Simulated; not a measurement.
# CoS2 monolayer: does it carry moments?

Aim: find out whether CoS2 monolayer keeps magnetic moments.

Main program and level: unnamed code; LDA with U = 3.68 eV on Co d, ortho-atomic projectors; plane waves, U on orthogonalised atomic orbitals unless named otherwise, collinear spin, no spin–orbit coupling.

### 1. Starting point

The cell holds 3 atoms: 1 Co and 2 S. Its edges and angles: a = 3.210 Å, b = 3.210 Å, c = 17.539 Å, α = 90.0°, β = 90.0°, γ = 120.0°. It derives from CoS2. one layer cut from the bulk crystal, unrelaxed, 15 A of vacuum. Vacuum lies along c.

The cell comes from a database of computed structures, and need not be the one that the compound takes in experiment.

### 2. Which atoms carry moments

One run in the crystal's own cell, under LDA with U = 3.68 eV on Co d, ortho-atomic projectors, shows which elements keep a moment. Transition or f elements with 0.3 μB or more enter the spin model; moments induced on other atoms do not.

input.yaml reads:

```yaml
crystal:
  lattice:
    - [3.209725853, 0.0, 0.0]
    - [-1.604862926, 2.779704128, 0.0]
    - [0.0, 0.0, 17.538735]
  atoms:
    - { symbol: Co, position: [0.0, 0.0, 0.5], spin: 3.0 }
    - { symbol: S, position: [0.333333333, 0.666666667, 0.572375] }
    - { symbol: S, position: [0.666666667, 0.333333333, 0.427625] }
magnetization:
  spin_polarized: true
kpoints:
  mp_grid: { grid: [9, 9, 1] }
hamiltonian:
  xc: lda
  hubbard:
    sites: [{ species: Co, l: d, u_eff: 3.68 }]
    projectors: ortho-atomic
scf:
  occupations: { method: fermi_dirac, width: 0.05 }
output:
  eigenvalues: true
```

The run is started by

```console
$ dft run input.yaml --threads 4 --pin off --max-ram 8192MiB --backend cpu --events-out ev --progress --plain --runs-dir out
```

Numbers of over 12 decimals in the logs are rounded to 6 here.

What it wrote:

```text
Engine: dft, x86_64-unknown-linux-gnu
Pseudopotentials: kind: paw
Pseudopotential: Co, paw, valence charge 17, recommended cutoff 420 eV (normal), Co.paw
Pseudopotential: S, paw, valence charge 6, recommended cutoff 420 eV (normal), S.paw
Functional definition: SPW92
  exchange = slater_x
  correlation = pw_c
Crystal: 3 atoms, lattice volume = 156.482 Å³
Basis set: ecut = 420 eV, 3119 PW (Γ)
Bands: 20, of which v1, the nominal top of the filled ones, is band 15 counted from 1 (14 counted from 0)
Symmetry: 12 space group operations
Space group: P-3m1 (ITA 164), of the structure as read, at distance tolerance 5.4e-5 Å
Magnetic group: BNS 164.85 (UNI 1315), of the structure as read, at distance tolerance 5.4e-5 Å
k-points: 12 of 81
Non-local potential: Co, projectors of the file, l = 0: 3, l = 1: 2, l = 2: 3, l = 3: 1
Non-local potential: S, projectors of the file, l = 0: 2, l = 1: 2, l = 2: 2
PAW form: soft (Blöchl's): semilocal exchange-correlation on the pseudo side does not see the compensation charge
PAW frozen core: Co, regenerated for the run's functional, and the local potential with it (the file was generated under x = pbe(κ = 0.804, μ = 0.219515), c = pbe(β = 0.066725))
PAW frozen core: S, regenerated for the run's functional, and the local potential with it (the file was generated under x = pbe(κ = 0.804, μ = 0.219515), c = pbe(β = 0.066725))
PAW one-centre angular grid: Co, 590 points (default); XC on 64 Gauss nodes
PAW one-centre angular grid: S, 110 points (default); XC on 64 Gauss nodes
Initial density: superposition of atomic densities (neutral atoms: chi_scale 0, normalization atom)
Starting moments: Σ|m| = 3 μB on 1 of 3 sites
Initial wavefunctions: pseudopotential atomic-orbital guess
Functional: x = slater, c = lda
SCF iter   1: F=—  HF=-6799.008371 eV  |F-HF|=—  |Δ(HF+E_count)|=         —  Δρ=6.25e-2 (↑2.91e-2 ↓6.25e-2)  dr2=4.10e0  dr2_m=2.84e0  M=1.264 μB ∫|m|=1.686 μB  β_m=0.30  ethr=3.10e-3  ⟨swp⟩=10.4  Hψ=3360  notcnv=0
preconditioner: auto → none  [metal: Δε(μ)=0.068 eV  Ē_g=10.087 eV  σ=0.050 eV  W_gap=0.33  n_scr=10 (ndim 8)  ℏωp=13.6 eV  f_vac=0.649  D(μ)=3.35/eV (n_scr^D=10)  sad-step TF]
SCF iter   2: F=—  HF=-6799.329780 eV  |F-HF|=—  |Δ(HF+E_count)|=   3.21e-1  Δρ=4.02e-2 (↑4.02e-2 ↓1.31e-2)  dr2=1.39e0  dr2_m=7.02e-1  M=1.610 μB ∫|m|=1.921 μB  β_m=0.30  ethr=3.10e-3  ⟨swp⟩=3.2  Hψ=1064  notcnv=0  defer=13
SCF iter   3: F=—  HF=-6799.293438 eV  |F-HF|=—  |Δ(HF+E_count)|=   3.63e-2  Δρ=3.84e-2 (↑2.87e-2 ↓3.84e-2)  dr2=5.15e-1  dr2_m=1.54e0  M=1.006 μB ∫|m|=1.587 μB  β_m=0.30  ethr=3.10e-3  ⟨swp⟩=2.5  Hψ=900  notcnv=0  defer=13
[...]
SCF iter   9: F=—  HF=-6800.007457 eV  |F-HF|=—  |Δ(HF+E_count)|=   7.38e-2  Δρ=2.31e-2 (↑1.24e-2 ↓2.31e-2)  dr2=1.91e-1  dr2_m=4.43e-1  M=0.427 μB ∫|m|=0.908 μB  β_m=0.30  ethr=4.77e-5  ⟨swp⟩=1.6  Hψ=647  notcnv=0  defer=13
SCF iter  10: F=—  HF=-6800.058010 eV  |F-HF|=—  |Δ(HF+E_count)|=   5.06e-2  Δρ=2.09e-2 (↑1.03e-2 ↓2.09e-2)  dr2=1.87e-1  dr2_m=3.40e-1  M=0.371 μB ∫|m|=0.816 μB  β_m=0.30  ethr=4.77e-5  ⟨swp⟩=1.6  Hψ=576  notcnv=0  defer=13
[...]
spin-set hold released at iteration 12 (site moments contracting): the magnetisation degrees of freedom join the quasi-Newton model from the next iteration; the mixer history was flushed
[...]
SCF 1 converged in 27 iterations: F = -6800.198109 eV  dr2 = 1.26e-9
[...]
Symmetry: 1 space group operations
k-points: 41 of 81 (time reversal used)
[...]
WARN: the starting moments were not kept: the SCF closed with an absolute magnetisation of 1.3e-5 μB, where they sum to 3 μB in size (1 site). That is at most 0.1 of that sum. Measured as dr2_m measures the in/out step, that magnetisation stands 6.9e-11 eV from none, at or under the dr2_threshold of 1.0e-7 eV: it is no larger than a step whose dr2_m would equal this threshold. The system may hold no moment; this SCF  [...]
SCF converged after 27 iterations
Magnetization: 0.0000 μB (14.5000 up, 14.5000 down)
Absolute magnetization: 0.0000 μB (∫|ρ↑−ρ↓|, with the PAW one-centre terms)
Spin contamination: 0.0000 ħ² per cell (⟨S²⟩ above its minimum at these occupations)
Per-site moments (μB) at R_I (Å): [(3.7899037777661235e-6, 0.926556), (2.72605125177543e-6, 0.926556), (2.726051251756215e-6, 0.926556)]
Free energy (F): -6800.198109 eV
Harris-Foulkes:  -6800.198109 eV  (|F-HF|=1.10e-9)
Internal energy: -6800.180834 eV  (E = F + TS)
E sigma→0 (E₀):  -6800.189471 eV
Entropy (-TS):   -0.017275 eV (-5.758 meV/atom)
Fermi energy:    -1.962179 eV
--- Per-component energies (eV) ---
  E_band       = -675.168373
  E_kinetic    = 667.723398
  E_local      = -20498.452742  (includes V_loc(G=0)·N_el)
  E_nonlocal   = 521.432366
  E_hartree    = 9762.418431
  E_xc         = -348.918083
  E_vxc        = -378.545758  (∫ρ·V_xc dr)
  E_hubbard    = 2.372508  (on-site DFT+U / exact-exchange correction)
  E_vhub       = -9.854069  (the Hubbard potential's part of the band-sum identity)
  E_paw        = -2591.243726  (= ΣΔE_a)
  E_vpaw       = -502.312763  (= ΣTr[D̂ρ^β])
  E_aug_tail   = 0.000055  (compensation charges beyond the density's cutoff)
  E_ewald      = 5683.762314
  E_core_change = 0.724646  (= ΣΔE_core)
  E_smearing   = -0.017275  (= −TS)
  E_closure    = -0.000000  (closes the sum)
  Σ components = -6800.198109   (vs F -6800.198109, Δ=0.00e0)
--- Band table (eV; the first three rows and the last of 24) ---
  k-point 0 ↑: bands = [... 11 lower, -2.8977, -2.6899, -1.0654, -1.0654, 1.2497, 1.2497, 3.8941, 4.2220, ... 1 higher]
  k-point 1 ↑: bands = [... 11 lower, -3.0470, -2.4046, -1.5337, -1.1582, 0.5884, 1.1061, 4.1493, 4.4383, ... 1 higher]
  k-point 2 ↑: bands = [... 11 lower, -3.3673, -2.2223, -2.1321, -1.5412, -0.0921, 0.9266, 4.7599, 4.9974, ... 1 higher]
  k-point 11 ↓: bands = [... 11 lower, -4.2758, -3.5699, -2.5893, -2.5893, 0.0642, 0.0642, 5.4872, 7.0080, ... 1 higher]
Occupation matrices written to <dir>
```

It took 8.3 s on 4 threads of Intel Xeon at 2.60GHz (Ice Lake), shared host; peak memory 0.62 GiB.

No atom keeps a moment above 0.05 μB.

The run ends non-magnetic; no element reaches 0.3 μB.

### 3. Parallel start

The parallel start is run again with a narrower occupation width, which is kinder to small moments.

Changes to input.yaml since step 2:

```diff
@@ -19,3 +19,3 @@
 scf:
-  occupations: { method: fermi_dirac, width: 0.05 }
+  occupations: { method: fermi_dirac, width: 0.04 }
 output:
```

What it wrote:

```text
[...]
Crystal: 3 atoms, lattice volume = 156.482 Å³
Basis set: ecut = 420 eV, 3119 PW (Γ)
Bands: 20, of which v1, the nominal top of the filled ones, is band 15 counted from 1 (14 counted from 0)
Symmetry: 12 space group operations
[...]
k-points: 12 of 81
[...]
Starting moments: Σ|m| = 3 μB on 1 of 3 sites
[...]
SCF iter   1: F=—  HF=-6799.003774 eV  |F-HF|=—  |Δ(HF+E_count)|=         —  Δρ=6.19e-2 (↑2.89e-2 ↓6.19e-2)  dr2=4.04e0  dr2_m=2.79e0  M=1.284 μB ∫|m|=1.688 μB  β_m=0.30  ethr=3.10e-3  ⟨swp⟩=10.6  Hψ=3381  notcnv=0
[...]
SCF iter  27: F=-6800.195013 eV  HF=-6800.195013 eV  |F-HF|=2.91e-11  |Δ(HF+E_count)|=  1.56e-10  Δρ=8.58e-8 (↑8.58e-8 ↓5.82e-8)  dr2=4.37e-11  dr2_m=3.14e-12  M=-0.000 μB ∫|m|=0.000 μB  ethr=5.84e-12  ⟨swp⟩=1.0  Hψ=1215  notcnv=0
SCF 1 converged in 27 iterations: F = -6800.195013 eV  dr2 = 4.37e-11
[...]
Symmetry: 1 space group operations
k-points: 41 of 81 (time reversal used)
[...]
an SCF from ferromagnetic starting moments (3.00, 0.00, 0.00 Bohr magnetons, atom by atom) was given up at its iteration 11, 4.89 meV above the state that the run had reached, since its moments had collapsed: that state stands; the SCF set out from the atoms and, under a Hubbard term, can stand on another filling of the shells than the run's state, so that by this SCF it is not known whether that order lies lower
[...]
SCF converged after 27 iterations
Magnetization: -0.0000 μB (14.5000 up, 14.5000 down)
Absolute magnetization: 0.0000 μB (∫|ρ↑−ρ↓|, with the PAW one-centre terms)
[...]
Per-site moments (μB) at R_I (Å): [(-1.1265209873886224e-7, 0.926556), (-2.407519944123466e-7, 0.926556), (-2.40751994522962e-7, 0.926556)]
Free energy (F): -6800.195013 eV
[...]
Internal energy: -6800.184076 eV  (E = F + TS)
E sigma→0 (E₀):  -6800.189545 eV
Entropy (-TS):   -0.010937 eV (-3.646 meV/atom)
Fermi energy:    -1.962941 eV
[...]
--- Band table (eV; the first three rows and the last of 24) ---
  k-point 0 ↑: bands = [... 11 lower, -2.8983, -2.6906, -1.0669, -1.0669, 1.2487, 1.2487, 3.8943, 4.2221, ... 1 higher]
  k-point 1 ↑: bands = [... 11 lower, -3.0477, -2.4053, -1.5350, -1.1596, 0.5876, 1.1052, 4.1495, 4.4385, ... 1 higher]
  k-point 2 ↑: bands = [... 11 lower, -3.3681, -2.2231, -2.1330, -1.5425, -0.0926, 0.9258, 4.7600, 4.9975, ... 1 higher]
  k-point 11 ↓: bands = [... 11 lower, -4.2763, -3.5707, -2.5901, -2.5901, 0.0639, 0.0639, 5.4866, 7.0074, ... 1 higher]
Occupation matrices written to <dir>
```

The job ended after 7.1 s (4 threads; peak memory 0.62 GiB).

No atom keeps a moment above 0.05 μB.

The run ends non-magnetic.

### 4. Compensated q=(0,1/2,0) +− start

Some crystals lose a parallel moment but keep an opposed one, so this pattern is tried.

input.yaml, the sections that differ from step 3:

```yaml
crystal:
  lattice:
    - [3.209725853, 0.0, 0.0]
    - [-3.209725852, 5.559408256, 0.0]
    - [0.0, 0.0, 17.538735]
  atoms:
    - { symbol: Co, position: [0.0, 0.0, 0.5], spin: 3.0 }
    - { symbol: Co, position: [0.0, 0.5, 0.5], spin: -3.0 }
    - { symbol: S, position: [0.333333333, 0.3333333335, 0.572375] }
    - { symbol: S, position: [0.333333333, 0.8333333335, 0.572375] }
    - { symbol: S, position: [0.666666667, 0.1666666665, 0.427625] }
    - { symbol: S, position: [0.666666667, 0.6666666665, 0.427625] }
kpoints:
  mp_grid: { grid: [10, 5, 1] }
output:
  eigenvalues: true
  write_density: true
  write_potential: true
  elf: true
  volumetric_format: npy
# magnetization, hamiltonian, scf: as in step 3
```

What it wrote:

```text
[...]
Crystal: 6 atoms, lattice volume = 312.964 Å³
Basis set: ecut = 420 eV, 6179 PW (Γ)
Bands: 39, of which v1, the nominal top of the filled ones, is band 29 counted from 1 (28 counted from 0)
Symmetry: 4 space group operations
[...]
k-points: 18 of 50
[...]
Starting moments: Σ|m| = 6 μB on 2 of 6 sites
[...]
k-point 1 ↑: bands = [... 25 lower, -2.6478, -2.6251, -2.4475, -1.4633, -1.1385, 0.5876, 0.6897, 0.8827, ... 6 higher]
  k-point 2 ↑: bands = [... 25 lower, -2.3217, -2.1937, -2.0270, -1.9792, -1.4378, -0.0470, 0.1143, 0.8852, ... 6 higher]
  k-point 17 ↓: bands = [... 25 lower, -3.1500, -2.9986, -2.9986, -2.2588, -2.2587, -0.2382, -0.2381, 0.6800, ... 6 higher]
Occupation matrices written to <dir>
[key lines of the parts left out:]
SCF converged after 39 iterations
Magnetization: -0.0000 μB (29.0000 up, 29.0000 down)
Free energy (F): -13600.385740 eV
Fermi energy:    -1.957310 eV
```

Run time: 53 s. Hardware: 4 threads; peak memory 1.1 GiB.

No atom keeps a moment above 0.05 μB.

The run ends non-magnetic.

### 5. Summary of results

- start “parallel +”: non-magnetic
- start “compensated q=(0,1/2,0) +−”: non-magnetic

What this shows: CoS2 monolayer keeps no moment at this level from any start that finished.

[Logs and program files are shortened in this print: banners, set-up blocks, solver, clock and traceback lines can be left out without a mark of their own.]

[Logs are printed without paths, hosts, clocks, repeated set-up lines and the standing remarks that a program may print on its own settings, such as how far it seeks lower states.]

[Hosts, paths, dates, database ids (printed as entryN), source tags and the programs' standing remarks are cut or masked in the printed files.]

[Where a cell is said to come from a database of computed structures, the database is the Materials Project.]
